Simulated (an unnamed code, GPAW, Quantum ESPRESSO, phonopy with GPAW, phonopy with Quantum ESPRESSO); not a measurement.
**GaP (F-43m): phonons from several programs**

Wanted: supercells of GaP (F-43m) of one size, with several sources of forces.

Method: DFT PBE, scalar-relativistic, plane waves, PAW (first level), in the unnamed code.

The experiments to compare with:

For GaP, zinc blende (literature value (Ref. 21), 300 K), “Temperature dependence of the optical phonon reflection band in GaP” (2021, arxiv:2105.06662) quotes earlier work: Raman mode (TO at Gamma) 367.3 cm⁻¹; infrared mode (TO at Gamma) 366.3 ± 0.3 cm⁻¹.

**1. The structure**

The structure is cubic, space group F-43m (No. 216). Conventional cell: a = 5.451 Å, b = 5.451 Å, c = 5.451 Å, α = 90.00°, β = 90.00°, γ = 90.00°. Nearest to Ga lie 4 P at 2.36 Å. Nearest to P lie 4 Ga at 2.36 Å. Farther neighbours are not listed.

**2. A first look**

A cheap run with smearing and empty bands tells whether the crystal has a gap, which sets the smearing width and the k meshes later on.

Contents of input.yaml:

```yaml
crystal:
  lattice:
    - [0.0, 2.72525, 2.72525]
    - [2.72525, 0.0, 2.72525]
    - [2.72525, 2.72525, 0.0]
  atoms:
    - { symbol: Ga, position: [0.0, 0.0, 0.0] }
    - { symbol: P, position: [0.25, 0.25, 0.25] }
kpoints:
  mp_grid: { grid: [6, 6, 6] }
hamiltonian:
  xc: pbe
scf:
  occupations: { method: gaussian, width: 0.1 }
output:
  forces: true
  stress: true
  eigenvalues: true
```

Launch:

```
$ dft run input.yaml --threads 4 --pin off --max-ram 17408MiB --backend cpu --events-out ev --progress --plain --runs-dir out
```

Numbers of over 12 decimals in the logs are rounded to 6 here.

The program printed:

```text
Engine: dft, aarch64-unknown-linux-gnu
Pseudopotentials: kind: paw
Pseudopotential: Ga, paw, valence charge 13, recommended cutoff 420 eV (normal), Ga.paw
Pseudopotential: P, paw, valence charge 5, recommended cutoff 420 eV (normal), P.paw
Functional definition: PBE
  parameter kappa = 0.804
  parameter beta = 0.066725
  exchange = pbe_x(kappa = kappa, mu = beta*pi^2/3)
  correlation = pbe_c(beta = beta)
Crystal: 2 atoms, lattice volume = 40.481 Å³
Basis set: ecut = 420 eV, 749 PW (Γ), exchange–correlation on 54×54×54 points (8 copies of the dense FFT grid, shifted against one another)
Bands: 13, of which v1, the nominal top of the filled ones, is band 9 counted from 1 (8 counted from 0)
Symmetry: 24 space group operations
Space group: F-43m (ITA 216), of the structure as read, at distance tolerance 3.4e-5 Å
k-points: 16 of 216 (time reversal used)
[...]
E_aug_tail   = -0.000104  (compensation charges beyond the density's cutoff)
  E_ewald      = -1312.644944
  E_smearing   = -0.000000  (= −TS)
  E_closure    = 0.000000  (closes the sum)
  Σ components = -4539.534185   (vs F -4539.534185, Δ=0.00e0)
--- Forces (eV/Å), atoms counted from 1 ---
  atom   1  Ga     0.00000000    -0.00000000    -0.00000000
  atom   2  P     -0.00000000    -0.00000000    -0.00000000
  max |Σ_I F_I| component: 1.30e-16 eV/Å
--- Stress (GPa, compression-positive) ---
        2.531803       0.000000      -0.000000
        0.000000       2.531803       0.000000
        0.000000       0.000000       2.531803
  P = ⅓ Tr σ = 2.5318 GPa (25.318 kbar)
--- Band table (eV; the first three rows and the last of 16) ---
  k-point 0: bands = [... 5 lower, -5.4013, 7.0923, 7.0923, 7.0923, 8.9192, 10.9731, 10.9731, 10.9731]
  k-point 1: bands = [... 5 lower, -5.0450, 4.7047, 6.7210, 6.7210, 9.5048, 11.5213, 11.5213, 12.1169]
  k-point 2: bands = [... 5 lower, -4.0976, 1.8834, 6.1848, 6.1848, 8.9896, 11.8980, 11.8980, 14.6886]
  k-point 15: bands = [... 5 lower, -2.3653, 0.4835, 3.7157, 3.8281, 10.5677, 10.7368, 14.6373, 14.6610]
[key lines of the parts left out:]
SCF converged after 7 iterations
Free energy (F): -4539.534185 eV
Fermi energy:    7.917618 eV
```

Elapsed: 2.7 s, on 4 threads of Arm Neoverse V1, shared host; peak memory 0.31 GiB.

Numbers from this step:

```
pressure          : 2.532 GPa
gap on the k-mesh : 1.651 eV
volume per atom   : 20.24 Å³
```

A gap of 1.7 eV opens on this mesh, so the crystal is taken as an insulator; the start stands at 2.5 GPa.

**3. Relaxing the cell and atoms**

Harmonic phonons need atoms free of forces, and the cell at zero pressure is wanted, so the reference level first brings cell and atoms to rest.

input.yaml, the sections that differ from step 2:

```yaml
kpoints:
  mp_grid: { grid: [8, 8, 8] }
scf:
  occupations: { method: gaussian, width: 0.02 }
relax:
  adjacent_minimum: "off"
  f_tol: 0.005
  max_steps: 80
  cell: { stress_tol: 0.05 }
# crystal, hamiltonian, output: as in step 2
```

The program printed:

```text
[...]
Crystal: 2 atoms, lattice volume = 40.481 Å³
Basis set: ecut = 420 eV, 749 PW (Γ), exchange–correlation on 54×54×54 points (8 copies of the dense FFT grid, shifted against one another)
Bands: 13, of which v1, the nominal top of the filled ones, is band 9 counted from 1 (8 counted from 0)
Symmetry: 24 space group operations
[...]
k-points: 29 of 512 (time reversal used)
[...]
SCF iter   1: F=—  HF=-4539.548928 eV  |F-HF|=—  |Δ(HF+E_count)|=         —  Δρ=1.57e-3  dr2=1.34e-3  ethr=1.77e-3  ⟨swp⟩=6.6  Hψ=2584  notcnv=0
[...]
SCF iter   6: F=-4539.547891 eV  HF=-4539.547891 eV  |F-HF|=2.40e-8  |Δ(HF+E_count)|=   4.53e-7  Δρ=1.07e-5  dr2=2.89e-8  ethr=5.56e-10  ⟨swp⟩=7.0  Hψ=2014  notcnv=0
SCF 1 converged in 6 iterations: F = -4539.547891 eV  dr2 = 2.89e-8
[...]
relax step   1: F+E_penalty+E_count = -4539.54789120 eV  Δ(F+E_penalty+E_count) = +0.000e0 eV  max|allowed force component| = 2.313e-16 eV/Å  Δτ_max = 0.0000 Å  P = +2.505 GPa  Ω = 40.481 Å³  (6 SCF iters, dr2 threshold 1.00e-7 eV, accepted)
[...]
relax step   2: F+E_penalty+E_count = -4539.55624765 eV  Δ(F+E_penalty+E_count) = -8.356e-3 eV  max|allowed force component| = 5.089e-17 eV/Å  Δτ_max = 0.0000 Å  P = +0.752 GPa  Ω = 41.332 Å³  energy of the carried Pulay correction = -2.164e-4 eV  (5 SCF iters, dr2 threshold 2.00e-7 eV, accepted)
[...]
relax step   4: F+E_penalty+E_count = -4539.55738960 eV  Δ(F+E_penalty+E_count) = -3.129e-4 eV  max|allowed force component| = 5.089e-17 eV/Å  Δτ_max = 0.0000 Å  P = +0.042 GPa  Ω = 41.709 Å³  stress off target by 4.19e-2 GPa  SCF on the basis re-selected at this cell (its energy is not comparable with the rows above)  (6 SCF iters)
basis re-selected at this cell: Δ(F+E_penalty+E_count) = -3.129e-4 eV, ΔP = +0.004 GPa vs the last step (what re-selecting the basis moved, of the pressure what is left beyond the Pulay correction that the steps carried, after the strain that the cell walked since its last selection, with what the two solves' SCF thresholds leave and, on support functions, any second-order correction that the steps lacked; it is no m [...]
SCF converged after 6 iterations
Free energy (F): -4539.557390 eV
[...]
Internal energy: -4539.557390 eV  (E = F + TS)
E sigma→0 (E₀):  -4539.557390 eV
Fermi energy:    7.505243 eV
[...]
--- Stress (GPa, compression-positive) ---
        0.041914       0.000000       0.000000
        0.000000       0.041914       0.000000
        0.000000       0.000000       0.041914
  P = ⅓ Tr σ = 0.0419 GPa (0.419 kbar)
--- Band table (eV; the first three rows and the last of 29) ---
  k-point 0: bands = [... 5 lower, -5.5574, 6.7137, 6.7137, 6.7137, 8.2965, 10.6057, 10.6057, 10.6057]
  k-point 1: bands = [... 5 lower, -5.3630, 5.0890, 6.4949, 6.4949, 8.9994, 10.9417, 10.9417, 11.1174]
  k-point 2: bands = [... 5 lower, -4.8122, 2.9031, 6.0793, 6.0793, 8.7668, 11.4377, 11.4377, 12.9091]
  k-point 28: bands = [... 5 lower, -2.6466, 0.2928, 3.2784, 3.4358, 11.4082, 11.4456, 12.7276, 12.8638]
--- Relaxed structure (3 steps of the walk, 3 accepted, 1 SCFs on fresh bases) ---
  F+E_penalty+E_count = -4539.55738960 eV   max|allowed force component| = 5.089e-17 eV/Å   (the final SCF, on the basis selected at the relaxed cell)
  cell:  # Å, volume = 41.7090 Å³
    - [0, 2.752537, 2.752537]
    - [2.752537, 0, 2.752537]
    - [2.752537, 2.752537, 0]
  atoms:
    - { symbol: Ga, position: [0, 0, 0] }
    - { symbol: P, position: [0.25, 0.25, 0.25] }
```

Run time: 3.4 s. Hardware: 4 threads; peak memory 0.35 GiB; 10 s of CPU time.

The steps of the relaxation:

| step | energy less that of the first step (eV) | largest force component (eV/Å) | pressure (GPa) | volume (Å³) |
| --- | --- | --- | --- | --- |
| 1 | 0.0000 | 0.0000 | 2.51 | 40.48 |
| 2 | -0.0084 | 0.0000 | 0.75 | 41.33 |
| 3 | -0.0092 | 0.0000 | 0.04 | 41.71 |
| 4* | -0.0095 | 0.0000 | 0.04 | 41.71 |

Relaxation steps marked * repeat the geometry before them on a plane-wave basis chosen anew for their cell, so energy and pressure can jump there.

Forces are held to the 24 operations that the run works with; a distortion that breaks them can't arise in this run.

| conventional cell, symmetrised | before | after | change |
| --- | --- | --- | --- |
| a (Å) | 5.451 | 5.505 | +1.0 % |
| b (Å) | 5.451 | 5.505 | +1.0 % |
| c (Å) | 5.451 | 5.505 | +1.0 % |
| volume (Å³/atom) | 20.24 | 20.85 | +3.0 % |

Final coordinates:

```cif
data_structure
_symmetry_space_group_name_H-M 'P 1'
_symmetry_Int_Tables_number 1
_cell_length_a 3.8927
_cell_length_b 3.8927
_cell_length_c 3.8927
_cell_angle_alpha 60.000
_cell_angle_beta 60.000
_cell_angle_gamma 60.000
_cell_volume 41.71
loop_
_atom_site_label
_atom_site_type_symbol
_atom_site_fract_x
_atom_site_fract_y
_atom_site_fract_z
_atom_site_occupancy
Ga1 Ga 0.00000 0.00000 0.00000 1
P2 P 0.25000 0.25000 0.25000 1
```

Worked out from the results:

```
pressure          : 0.04191 GPa
gap on the k-mesh : 1.583 eV
volume per atom   : 20.85 Å³
```

**4. Tight relaxation**

Linear response wants forces and stress near zero, so the relaxation is tightened. Mesh or smearing change with it, which can move the cell a little.

input.yaml, the sections that differ from step 3:

```yaml
crystal:
  lattice:
    - [0.0, 2.7525368119, 2.7525368119]
    - [2.7525368119, 0.0, 2.7525368119]
    - [2.7525368119, 2.7525368119, 0.0]
  atoms:
    - { symbol: Ga, position: [0.0, 0.0, 0.0] }
    - { symbol: P, position: [0.25, 0.25, 0.25] }
scf:
  occupations: { method: fixed }
relax:
  adjacent_minimum: "off"
  f_tol: 0.001
  max_steps: 60
  cell: { stress_tol: 0.01 }
# kpoints, hamiltonian, output: as in step 3
```

The program printed:

```text
[...]
Crystal: 2 atoms, lattice volume = 41.709 Å³
Basis set: ecut = 420 eV, 869 PW (Γ), exchange–correlation on 54×54×54 points (8 copies of the dense FFT grid, shifted against one another)
Bands: 13, of which v1, the nominal top of the filled ones, is band 9 counted from 1 (8 counted from 0)
Symmetry: 24 space group operations
[...]
k-points: 29 of 512 (time reversal used)
[...]
SCF iter   1: F=—  HF=-4539.558284 eV  |F-HF|=—  |Δ(HF+E_count)|=         —  Δρ=1.57e-3  dr2=1.43e-3  ethr=1.77e-3  ⟨swp⟩=5.0  Hψ=1992  notcnv=0  defer=50
[...]
SCF iter   6: F=-4539.557390 eV  HF=-4539.557390 eV  |F-HF|=2.33e-8  |Δ(HF+E_count)|=   4.08e-7  Δρ=9.64e-6  dr2=2.36e-8  ethr=5.56e-10  ⟨swp⟩=9.1  Hψ=2418  notcnv=0
SCF 1 converged in 6 iterations: F = -4539.557390 eV  dr2 = 2.36e-8
[...]
relax step   1: F+E_penalty+E_count = -4539.55738959 eV  Δ(F+E_penalty+E_count) = +0.000e0 eV  max|allowed force component| = 2.405e-16 eV/Å  Δτ_max = 0.0000 Å  P = +0.042 GPa  Ω = 41.709 Å³  (6 SCF iters, dr2 threshold 1.00e-7 eV, accepted)
[...]
relax step   2: F+E_penalty+E_count = -4539.55738848 eV  Δ(F+E_penalty+E_count) = +1.109e-6 eV  max|allowed force component| = 8.211e-17 eV/Å  Δτ_max = 0.0000 Å  P = +0.013 GPa  Ω = 41.725 Å³  energy of the carried Pulay correction = -3.821e-6 eV  (4 SCF iters, dr2 threshold 4.33e-9 eV, accepted)
[...]
relax step   4: F+E_penalty+E_count = -4539.55739269 eV  Δ(F+E_penalty+E_count) = -5.603e-6 eV  max|allowed force component| = 8.789e-17 eV/Å  Δτ_max = 0.0000 Å  P = -0.000 GPa  Ω = 41.732 Å³  stress off target by 8.14e-5 GPa  SCF on the basis re-selected at this cell (its energy is not comparable with the rows above)  (7 SCF iters)
[...]
SCF converged after 7 iterations
Free energy (F): -4539.557393 eV
[...]
Internal energy: -4539.557393 eV  (E = F + TS)
E sigma→0 (E₀):  -4539.557393 eV
Fermi energy:    6.707062 eV
[...]
--- Stress (GPa, compression-positive) ---
       -0.000081       0.000000       0.000000
        0.000000      -0.000081       0.000000
        0.000000       0.000000      -0.000081
  P = ⅓ Tr σ = -0.0001 GPa (-0.001 kbar)
--- Band table (eV; the first three rows and the last of 29) ---
  k-point 0: bands = [... 5 lower, -5.5602, 6.7071, 6.7071, 6.7071, 8.2854, 10.5991, 10.5991, 10.5991]
  k-point 1: bands = [... 5 lower, -5.3658, 5.0823, 6.4885, 6.4885, 8.9897, 10.9349, 10.9349, 11.1097]
  k-point 2: bands = [... 5 lower, -4.8155, 2.8976, 6.0731, 6.0731, 8.7582, 11.4307, 11.4307, 12.8997]
  k-point 28: bands = [... 5 lower, -2.6519, 0.2884, 3.2742, 3.4317, 11.4014, 11.4365, 12.7193, 12.8572]
--- Relaxed structure (3 steps of the walk, 3 accepted, 1 SCFs on fresh bases) ---
[...]
cell:  # Å, volume = 41.7317 Å³
    - [0, 2.753037, 2.753037]
    - [2.753037, 0, 2.753037]
    - [2.753037, 2.753037, 0]
  atoms:
    - { symbol: Ga, position: [0, 0, 0] }
    - { symbol: P, position: [0.25, 0.25, 0.25] }
```

The job ended after 3 s (4 threads; peak memory 0.34 GiB).

Little changed from the start: no atom moved by 0.005 Å and no cell edge by 0.1 %.

Numbers from this step:

* pressure: -8.14e-5 GPa
* gap on the k-mesh: 1.578 eV
* volume per atom: 20.87 Å³

The pressure is down to 8.1e-5 GPa, small enough for phonons.

(Part 1 of 3 ends here.)

[Host names and launcher messages were left out of these logs when they were recorded.]

[Logs are printed without paths, hosts, clocks, repeated set-up lines and the standing remarks that a program may print on its own settings, such as how far it seeks lower states.]

[Hosts, paths, dates, database ids (printed as entryN), source tags and the programs' standing remarks are cut or masked in the printed files.]

[This study's Quantum ESPRESSO runs used version 7.5.]
